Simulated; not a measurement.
# Angle-resolved view of monolayer MgIn2Se4, part 3 of 4

How far below the vacuum do the levels of monolayer MgIn2Se4 lie, and where along the normal do they sit?

DFT, PBEsol, plane-wave PAW, default files, scalar-relativistic (the session's first sound run).

So far, ionisation potential, upper face (eV): step 3 (relaxing the atoms) 5.37.

### 4. Layer-resolved bands, DOS and potential (continued)

Regions along c: top from 15.2 to 21.6 Å, middle from 11.3 to 13.8 Å.

States with weight above 0.08 nearest the zero at K of the zone, within the window kept, -5.9 to 4.9 eV (levels that the program groups as degenerate share a row):

| E (eV) | weight, total | weight, top | weight, middle |
| --- | --- | --- | --- |
| -3.71 | 2.00 | 0.88 | 0.10 |
| -3.50 | 1.00 | 0.04 | 0.56 |
| -3.06 | 2.00 | 0.33 | 0.77 |
| -2.32 | 1.00 | 0.35 | 0.10 |
| -1.91 | 1.00 | 0.46 | 0.06 |
| -1.29 | 2.00 | 0.24 | 0.68 |
| -1.20 | 1.00 | 0.17 | 0.28 |
| 2.83 | 2.00 | 0.72 | 0.25 |
| 3.77 | 2.00 | 0.81 | 0.19 |
| 4.38 | 1.00 | 0.27 | 0.22 |

States with weight above 0.08 nearest the zero at Γ of the zone, within the window kept, -5.9 to 4.9 eV (levels that the program groups as degenerate share a row):

| E (eV) | weight, total | weight, top | weight, middle |
| --- | --- | --- | --- |
| -2.26 | 1.00 | 0.30 | 0.20 |
| -1.30 | 2.00 | 0.92 | 0.07 |
| -1.28 | 2.00 | 0.97 | 0.02 |
| -0.94 | 1.00 | 0.29 | 0.23 |
| -0.59 | 2.00 | 0.10 | 0.94 |
| -0.02 | 2.00 | 0.07 | 0.87 |
| 0.76 | 1.00 | 0.46 | 0.04 |
| 1.12 | 1.00 | 0.42 | 0.10 |
| 3.37 | 1.00 | 0.20 | 0.29 |
| 4.25 | 1.00 | 0.06 | 0.40 |

States with weight above 0.08 nearest the zero at M of the zone, within the window kept, -5.9 to 4.9 eV (levels that the program groups as degenerate share a row):

| E (eV) | weight, total | weight, top | weight, middle |
| --- | --- | --- | --- |
| -2.32 | 1.00 | 0.44 | 0.06 |
| -2.27 | 1.00 | 0.48 | 0.01 |
| -2.07 | 1.00 | 0.36 | 0.12 |
| -1.74 | 1.00 | 0.17 | 0.29 |
| -1.46 | 1.00 | 0.07 | 0.50 |
| -1.35 | 1.00 | 0.29 | 0.23 |
| -0.19 | 1.00 | 0.04 | 0.38 |
| 1.80 | 1.00 | 0.43 | 0.07 |
| 2.05 | 1.00 | 0.41 | 0.11 |
| 2.67 | 1.00 | 0.34 | 0.13 |

The largest force component on a free atom is 0.074 eV/Å. The relaxation held a dispersion term that this run leaves out, so the two needn't agree; the term doesn't enter the levels.

### 5. With spin–orbit coupling

This step: DFT, PBEsol, plane-wave PAW, default files, with spin-orbit coupling.

Spin–orbit coupling splits and shifts levels of heavy atoms, so the bands are solved again with spinors.

File input.yaml:

```yaml
crystal:
  lattice:
    - [4.0919282002, 0.0, 0.0]
    - [-2.0459641001, 3.5437137718, 0.0]
    - [0.0, 0.0, 25.135285133]
  atoms:
    - { symbol: Se, position: [0.6666666667, 0.3333333333, 0.6984105407] }
    - { symbol: In, position: [0.3333333333, 0.6666666667, 0.6507639975] }
    - { symbol: Se, position: [0.3333333333, 0.6666666667, 0.5515319749] }
    - { symbol: Mg, position: [0.6666666667, 0.3333333333, 0.5] }
    - { symbol: Se, position: [0.0, 0.0, 0.4484680251] }
    - { symbol: In, position: [0.0, 0.0, 0.3492360025] }
    - { symbol: Se, position: [0.6666666667, 0.3333333333, 0.3015894593] }
kpoints:
  mp_grid: { grid: [6, 6, 1] }
  band_path:
    path:
      - [0.3333333333333, 0.3333333333333, 0.0]
      - [0.0, 0.0, 0.0]
      - [0.5, 0.0, 0.0]
      - [0.3333333333333, 0.3333333333333, 0.0]
    npoints: 20
scf:
  occupations: { method: fermi_dirac, width: 0.02 }
  n_extra_bands: 16
hamiltonian:
  xc: pbesol
  pseudopotentials: { kind: paw_fr }
output:
  forces: true
  write_potential: true
  volumetric_format: []
  fatbands: true
magnetization:
  noncollinear: true
  spin_orbit: true
```

Command:

```
dft run input.yaml --threads 4 --pin off --max-ram 8192MiB --backend cpu --events-out ev --progress --plain --runs-dir out
```

Numbers of over 12 decimals in the logs are rounded to 6 here.

Log:

```text
[...]
non-collinear run that drives no moment, with spin-orbit: no starting moment large enough to seed its density (crystal.atoms[].spin), no starting occupations that ask for one, no magnetisation constraint and no magnetic field, so the semilocal B_xc is pinned to zero
Crystal: 7 atoms, lattice volume = 364.477 Å³
Basis set: ecut = 420 eV, 7093 PW (Γ), exchange–correlation on 60×60×360 points (8 copies of the dense FFT grid, shifted against one another)
Bands: 116, of which v1, the nominal top of the filled ones, is band 100 counted from 1 (99 counted from 0)
Symmetry: 12 space group operations + 12 with time reversal
[...]
k-points: 7 of 36
Projection manifold: j_resolved (fully-relativistic pseudo-atomic orbitals)
[...]
SCF iter   1: F=—  HF=-34670.275461 eV  |F-HF|=—  |Δ(HF+E_count)|=         —  Δρ=2.31e-2  dr2=4.02e0  dr2_m=0.00e0 (ungated)  ethr=3.10e-3  |M|=0.00e0 ∫|m|=0.00e0 μB  |m|>n=0.0e0 m-floor=0.0e0 τ_xc=0.0e0  β_m=0.30  ⟨swp⟩=8.3  Hψ=1954  notcnv=0  defer=6
[...]
spin=Noncollinear: Resta preconditioning applied to the charge; magnetization (m_x, m_y, m_z) channels mix plain (no charge-response kernel on spin).
SCF iter   2: F=—  HF=-34669.381055 eV  |F-HF|=—  |Δ(HF+E_count)|=   8.94e-1  Δρ=1.47e-2  dr2=1.17e0  dr2_m=0.00e0 (ungated)  ethr=3.10e-3  |M|=0.00e0 ∫|m|=0.00e0 μB  |m|>n=0.0e0 m-floor=0.0e0 τ_xc=0.0e0  β_m=0.47  ⟨swp⟩=2.1  Hψ=500  notcnv=0  defer=72
[...]
SCF iter  10: F=-34669.101544 eV  HF=-34669.101544 eV  |F-HF|=2.91e-10  |Δ(HF+E_count)|=   5.42e-8  Δρ=9.92e-7  dr2=4.77e-9  dr2_m=0.00e0 (ungated)  ethr=1.00e-10  |M|=0.00e0 ∫|m|=0.00e0 μB  |m|>n=0.0e0 m-floor=0.0e0 τ_xc=0.0e0  ⟨swp⟩=18.7  Hψ=3196  notcnv=0
SCF 1 converged in 10 iterations: F = -34669.101544 eV  dr2 = 4.77e-9
[...]
SCF converged after 10 iterations
Magnetization: |M| = 0.0000 μB,  M = (+0.0000, +0.0000, +0.0000) μB
Absolute magnetization: 0.0000 μB (∫|m|)
  site 0: m = (+0.0000, +0.0000, +0.0000) μB, |m| = 0.0000 μB  (R = 1.09 Å)
  site 1: m = (+0.0000, +0.0000, +0.0000) μB, |m| = 0.0000 μB  (R = 1.03 Å)
  site 2: m = (+0.0000, +0.0000, +0.0000) μB, |m| = 0.0000 μB  (R = 1.03 Å)
  site 3: m = (+0.0000, +0.0000, +0.0000) μB, |m| = 0.0000 μB  (R = 1.11 Å)
  site 4: m = (+0.0000, +0.0000, +0.0000) μB, |m| = 0.0000 μB  (R = 1.03 Å)
  site 5: m = (+0.0000, +0.0000, +0.0000) μB, |m| = 0.0000 μB  (R = 1.03 Å)
  site 6: m = (+0.0000, +0.0000, +0.0000) μB, |m| = 0.0000 μB  (R = 1.09 Å)
Free energy (F): -34669.101544 eV
[...]
Internal energy: -34669.101544 eV  (E = F + TS)
E sigma→0 (E₀):  -34669.101544 eV
Fermi energy:    1.253414 eV
[...]
--- Forces (eV/Å), atoms counted from 1 ---
  atom   1  Se    -0.00000000    -0.00000000     0.07073212
  atom   2  In     0.00000000     0.00000000     0.06001368
  atom   3  Se    -0.00000000     0.00000000     0.03427003
  atom   4  Mg     0.00000000    -0.00000000     0.00000000
  atom   5  Se     0.00000000    -0.00000000    -0.03427003
  atom   6  In    -0.00000000    -0.00000000    -0.06001368
  atom   7  Se    -0.00000000     0.00000000    -0.07073212
  max |Σ_I F_I| component: 1.39e-17 eV/Å
--- Band table (eV; the first three rows and the last of 7) ---
  k-point 0: bands = [... 96 lower, 0.6736, 0.6736, 0.9286, 0.9286, 1.5775, 1.5775, 1.9353, 1.9353, ... 12 higher]
  k-point 1: bands = [... 96 lower, 0.2031, 0.2031, 0.8256, 0.8256, 2.5643, 2.5643, 2.9098, 2.9098, ... 12 higher]
  k-point 2: bands = [... 96 lower, -0.3279, -0.3279, 0.7045, 0.7045, 2.7371, 2.7371, 3.0610, 3.0610, ... 12 higher]
  k-point 6: bands = [... 96 lower, -0.4350, -0.4350, -0.3872, -0.3872, 3.6082, 3.6082, 3.6831, 3.6831, ... 12 higher]
```

Wall time 5.4 min (4 threads of Arm Neoverse V1, shared host); peak memory 3.8 GiB; 21 min of CPU time.

This step gave:

* free energy: -34669.1015 eV
* Fermi energy: 1.253 eV
* gap on the k-mesh: 0.6489 eV
* gap on the path: 0.6489 eV
* least direct gap on the path: 0.6489 eV
* valence top on path: 0 eV
* ionisation potential, upper face: 5.257 eV
* upper vacuum level less the lowest empty level (Kohn–Sham affinity): 4.608 eV
* ionisation potential, lower face: 5.257 eV

The electronic bands at the labelled points (eV, zero at the valence-band maximum; v1 is the highest filled band, c1 the lowest empty one):

| point | v4 | v3 | v2 | v1 | c1 | c2 | c3 | c4 |
| --- | --- | --- | --- | --- | --- | --- | --- | --- |
| K | -1.36 | -1.36 | -1.32 | -1.32 | 2.68 | 2.68 | 2.75 | 2.75 |
| halfway | -0.84 | -0.84 | -0.51 | -0.51 | 2.30 | 2.30 | 2.69 | 2.69 |
| Γ | -0.26 | -0.26 | 0.00 | 0.00 | 0.65 | 0.65 | 1.01 | 1.01 |
| halfway | -1.08 | -1.08 | -0.15 | -0.15 | 1.88 | 1.88 | 2.23 | 2.23 |
| M | -1.46 | -1.46 | -0.30 | -0.30 | 1.68 | 1.68 | 1.94 | 1.94 |
| halfway | -1.30 | -1.30 | -0.80 | -0.80 | 2.38 | 2.38 | 2.51 | 2.51 |
| K | -1.36 | -1.36 | -1.32 | -1.32 | 2.68 | 2.68 | 2.75 | 2.75 |

The two runs compared:

| quantity | this run | base run | difference |
| --- | --- | --- | --- |
| ionisation potential, upper face (eV) | 5.2573 | 5.3741 | -0.117 |
| upper vacuum level less the lowest empty level (Kohn–Sham affinity) (eV) | 4.6083 | 4.614 | -0.00570 |
| gap on the k-mesh (eV) | 0.64895 | 0.76016 | -0.111 |

One result that differs is the gap on the k-mesh, 0.649 eV against 0.760 eV.

### 6. Before relaxation

This step: DFT, PBEsol, plane-wave PAW, default files, scalar-relativistic.

The unrelaxed cell shows how much of the result comes from relaxation.

File input.yaml:

```yaml
crystal:
  lattice:
    - [4.0919282, 0.0, 0.0]
    - [-2.0459641, 3.543713772, 0.0]
    - [0.0, 0.0, 25.135285133]
  atoms:
    - { symbol: Se, position: [0.666666667, 0.333333333, 0.701614684] }
    - { symbol: In, position: [0.333333333, 0.666666667, 0.653527554] }
    - { symbol: Se, position: [0.333333333, 0.666666667, 0.55386835] }
    - { symbol: Mg, position: [0.666666667, 0.333333333, 0.5] }
    - { symbol: Se, position: [0.0, 0.0, 0.44613165] }
    - { symbol: In, position: [0.0, 0.0, 0.346472446] }
    - { symbol: Se, position: [0.666666667, 0.333333333, 0.298385316] }
kpoints:
  mp_grid: { grid: [6, 6, 1] }
scf:
  occupations: { method: fermi_dirac, width: 0.02 }
  n_extra_bands: 8
hamiltonian:
  xc: pbesol
  pseudopotentials: { kind: paw }
output:
  forces: true
  write_potential: true
  volumetric_format: []
  efg: { contact_densities: true }
  dos:
    projected: true
    de: 0.05
    e_range: [-30, 12]
    method: { smearing: { sigma: 0.12, scheme: gaussian } }
  eigenstates:
    kpoints:
      - [0.33333333, 0.33333333, 0.0]
      - [0.31666667, 0.31666667, 0.0]
      - [0.3, 0.3, 0.0]
      - [0.28333333, 0.28333333, 0.0]
      - [0.26666667, 0.26666667, 0.0]
      - [0.25, 0.25, 0.0]
      # [... 40 more points ...]
      - [0.36666667, 0.26666667, 0.0]
      - [0.35, 0.3, 0.0]
    e_range: [-8.0, 6.0]
    unfold:
      supercell_matrix: [[1, 0, 0], [0, 1, 0], [0, 0, 1]]
      layers:
        axis: 3
        edges: [0.139246, 0.396302, 0.451042, 0.548958, 0.603698, 0.860754]
```

Log:

```text
[...]
Crystal: 7 atoms, lattice volume = 364.477 Å³
Basis set: ecut = 420 eV, 7093 PW (Γ), exchange–correlation on 60×60×360 points (8 copies of the dense FFT grid, shifted against one another)
Bands: 58, of which v1, the nominal top of the filled ones, is band 50 counted from 1 (49 counted from 0)
Symmetry: 12 space group operations
[...]
k-points: 7 of 36
[...]
SCF iter   1: F=—  HF=-34664.688086 eV  |F-HF|=—  |Δ(HF+E_count)|=         —  Δρ=2.43e-3  dr2=4.46e-2  ethr=1.77e-3  ⟨swp⟩=8.7  Hψ=1631  notcnv=0
[...]
SCF iter   8: F=-34664.676291 eV  HF=-34664.676291 eV  |F-HF|=1.09e-8  |Δ(HF+E_count)|=   1.76e-7  Δρ=1.57e-6  dr2=1.12e-8  ethr=1.00e-10  ⟨swp⟩=17.1  Hψ=3057  notcnv=0
SCF 1 converged in 8 iterations: F = -34664.676291 eV  dr2 = 1.12e-8
[...]
SCF converged after 8 iterations
Free energy (F): -34664.676291 eV
[...]
Internal energy: -34664.676291 eV  (E = F + TS)
E sigma→0 (E₀):  -34664.676291 eV
Fermi energy:    1.232004 eV
[...]
--- Forces (eV/Å), atoms counted from 1 ---
  atom   1  Se    -0.00000000    -0.00000000    -0.00176796
  atom   2  In     0.00000000     0.00000000    -0.01726160
  atom   3  Se     0.00000000    -0.00000000    -0.15519897
  atom   4  Mg     0.00000000     0.00000000     0.00000000
  atom   5  Se     0.00000000     0.00000000     0.15519897
  atom   6  In     0.00000000    -0.00000000     0.01726160
  atom   7  Se    -0.00000000     0.00000000     0.00176796
  max |Σ_I F_I| component: 1.08e-17 eV/Å
[...]
atom   1  Se V_zz =   -12.190580   η = 0.0000   by run symmetry: allowed
            electrostatic potential = -4702.386428 V   contact ρ = 262401.621810 e/Å³
  atom   2  In V_zz =   -10.145499   η = 0.0000   by run symmetry: allowed
            electrostatic potential = -7928.454546 V   contact ρ = 1131348.830923 e/Å³
  atom   3  Se V_zz =   +29.305952   η = 0.0000   by run symmetry: allowed
            electrostatic potential = -4703.480627 V   contact ρ = 262393.508089 e/Å³
  atom   4  Mg V_zz =    +0.245267   η = 0.0000   by run symmetry: allowed
            electrostatic potential = -1095.357967 V   contact ρ = 7762.634456 e/Å³
  atom   5  Se V_zz =   +29.305952   η = 0.0000   by run symmetry: allowed
            electrostatic potential = -4703.480627 V   contact ρ = 262393.508089 e/Å³
  atom   6  In V_zz =   -10.145499   η = 0.0000   by run symmetry: allowed
            electrostatic potential = -7928.454546 V   contact ρ = 1131348.830923 e/Å³
  atom   7  Se V_zz =   -12.190580   η = 0.0000   by run symmetry: allowed
            electrostatic potential = -4702.386428 V   contact ρ = 262401.621810 e/Å³
--- Band table (eV; the first three rows and the last of 7) ---
  k-point 0: bands = [... 46 lower, 0.3814, 0.3814, 0.8719, 0.8719, 1.5535, 1.9299, 4.1329, 5.1210, ... 4 higher]
  k-point 1: bands = [... 46 lower, -0.0778, 0.1014, 0.1990, 0.8678, 2.5280, 2.8896, 4.5831, 4.8705, ... 4 higher]
  k-point 2: bands = [... 46 lower, -0.6250, -0.3464, -0.3042, 0.7323, 2.6983, 3.0540, 3.8140, 4.2733, ... 4 higher]
  k-point 6: bands = [... 46 lower, -1.0936, -0.4989, -0.4989, -0.4000, 3.5725, 3.5725, 4.5427, 4.5427, ... 4 higher]
```

It took 15 s on 4 threads; peak memory 1.1 GiB; 59 s of CPU time.

This step gave:

- free energy: -34664.6763 eV
- Fermi energy: 1.232 eV
- gap on the k-mesh: 0.6816 eV
- ionisation potential, upper face: 5.303 eV
- upper vacuum level less the lowest empty level (Kohn–Sham affinity): 4.622 eV
- ionisation potential, lower face: 5.303 eV

A(k,E), total over k along the path and E. Zero: valence-band maximum.

Ten even steps from '_' (0.0 eV⁻¹) to '@' (5.6 eV⁻¹), each cell a mean:
```
......::====++++--::**%%##%%**--::------::::....::----::....
----====----::--**##--::::::--++--..______........____..----
======----====--....::::::::::..::----::::........::--======
------::::::::__________..__________::::----::::::::--::----
::::------------::______________..::::::::::::----==++==::::
______________..----..______..--==--------========::________
__________________..----::--==::____________________________
______________________::----..______________________________
________________..::--==++==--::::::::......________________
________..::--======**********++::........::::::::::..______
::--============++****++**++++++####**==--::......::------::
**++======++==++**##%%@@@@@@%%####++====++********++++++++**
====++++====++**++++==::::::--++====**##%%%%%%%%**++++++====
--::::::++##++++++--::......::--++++--::::::====++**++==----
####%%@@##++==--..______________..--======--::..::--==****##
++++==::::..__________________________::--====++======++++++
____________________............____________________________
__________..::--::::::::::::::::::::::..____________________
::::::======--::::::::::::::::::::::--====::..____......::::
----::..________________________________..::==========------
____________________________________________________________
____________________________________________________________
```
Columns: k along the path (Å⁻¹) from 0 to 2.42; rows upwards: E (eV) from -7.34 to 4.83.

Peaks of A(k,E) at the labelled points: for each region the eleven nearest the zero at most, each over 6 % of that point's highest, and the highest may be left out; weight and spread sum the levels within three half widths or 0.3 eV, so near peaks share levels. Peaks of the spectral function, the first 40 of 89 rows:

| point | weight on | E (eV) | A (1/eV) | weight near the peak | rms spread of levels (eV) |
| --- | --- | --- | --- | --- | --- |
| K | total | -5.76 | 6.397 | 2 | 0 |
| K | total | -3.74 | 6.78 | 2 | 0 |
| K | total | -3.38 | 4.176 | 1 | 0 |
| K | total | -3.02 | 6.86 | 2 | 0 |
| K | total | -2.36 | 3.679 | 1 | 0 |
| K | total | -1.96 | 3.704 | 1 | 0 |
| K | total | -1.36 | 8.255 | 3 | 0.047 |
| K | total | 2.7 | 6.469 | 2 | 0 |
| K | total | 3.68 | 6.503 | 2 | 0 |
| K | total | 4.24 | 3.439 | 1 | 0 |
| K | top | -5.76 | 2.888 | 0.905 | 0 |
| K | top | -3.74 | 2.942 | 0.908 | 0 |
| K | top | -3.02 | 1.131 | 0.32 | 0 |
| K | top | -2.36 | 1.278 | 0.357 | 0 |
| K | top | -1.96 | 1.575 | 0.458 | 0 |
| K | top | -1.34 | 1.107 | 0.402 | 0.049 |
| K | top | 2.7 | 2.333 | 0.721 | 0 |
| K | top | 3.68 | 2.676 | 0.829 | 0 |
| K | top | 4.24 | 0.965 | 0.27 | 0 |
| K | middle | -5.76 | 0.42 | 0.129 | 0 |
| K | middle | -3.38 | 1.847 | 0.516 | 0 |
| K | middle | -3.02 | 2.639 | 0.785 | 0 |
| K | middle | -2.36 | 0.391 | 0.087 | 0 |
| K | middle | -1.96 | 0.319 | 0.062 | 0 |
| K | middle | -1.36 | 2.534 | 0.913 | 0.045 |
| K | middle | 2.7 | 0.859 | 0.266 | 0 |
| K | middle | 3.68 | 0.59 | 0.176 | 0 |
| K | middle | 4.24 | 0.772 | 0.235 | 0 |
| Γ | total | -4.62 | 3.255 | 1 | 0 |
| Γ | total | -2.36 | 3.369 | 1 | 0 |
| Γ | total | -1.34 | 13.14 | 5 | 0.116 |
| Γ | total | -1.06 | 4.904 | 5 | 0.116 |
| Γ | total | -0.5 | 6.895 | 2 | 0 |
| Γ | total | 0 | 6.834 | 2 | 0 |
| Γ | total | 0.68 | 3.634 | 1 | 0 |
| Γ | total | 1.06 | 3.524 | 1 | 0 |
| Γ | total | 3.26 | 3.295 | 1 | 0 |
| Γ | total | 4.26 | 3.527 | 1 | 0 |
| Γ | top | -5.36 | 0.97 | 0.296 | 0 |
| Γ | top | -4.62 | 1.288 | 0.398 | 0 |

Maxima picked by a test of local sharpness, so broad peaks and shoulders can be missing; peaks within 0.45 eV of a curve's cut are left out. Valence peaks, by row:

| photon energy (eV) | binding energy (eV) | height (% of the maximum within 13 eV) | main shell | its share (%) |
| --- | --- | --- | --- | --- |
| 21.2 | 5.59 | 29.1 | Se 4p | 98.19 |
| 21.2 | 1.74 | 100 | Se 4p | 98.43 |
| 100 | 14.44 | 869.8 | In 4d | 98.32 |
| 100 | 12.09 | 100 | Se 4s | 70.68 |
| 100 | 5.59 | 31.21 | Se 4p | 48.23 |
| 100 | 1.89 | 55.42 | Se 4p | 89.46 |
| 250 | 14.44 | 1259 | In 4d | 99 |
| 250 | 12.09 | 100 | Se 4s | 58.74 |
| 250 | 5.59 | 34.89 | Se 4p | 58.16 |
| 250 | 1.79 | 75.17 | Se 4p | 91.99 |
| 1487 | 14.44 | 1110 | In 4d | 98.8 |
| 1487 | 12.04 | 100 | Se 4s | 63.54 |
| 1487 | 5.59 | 36.17 | Se 4p | 54.96 |
| 1487 | 1.74 | 75.98 | Se 4p | 91.86 |
| 5415 | 14.44 | 373.2 | In 4d | 95.54 |
| 5415 | 11.94 | 100 | Se 4s | 86.09 |
| 5415 | 5.59 | 35.5 | In 5s | 50.32 |
| 5415 | 2.84 | 40.77 | Se 4p | 76.67 |
| 5415 | 1.74 | 49.55 | Se 4p | 88.85 |

[end of part 3 of 4]

[Logs are printed without paths, hosts, clocks, repeated set-up lines and the standing remarks that a program may print on its own settings, such as how far it seeks lower states.]

[Hosts, paths, dates, database ids (printed as entryN), source tags and the programs' standing remarks are cut or masked in the printed files.]

[Maps of the electrostatic potential energy from the program leave out the sawtooth potential of an applied field or a dipole correction, so their vacuum need not be flat; work functions include it.]
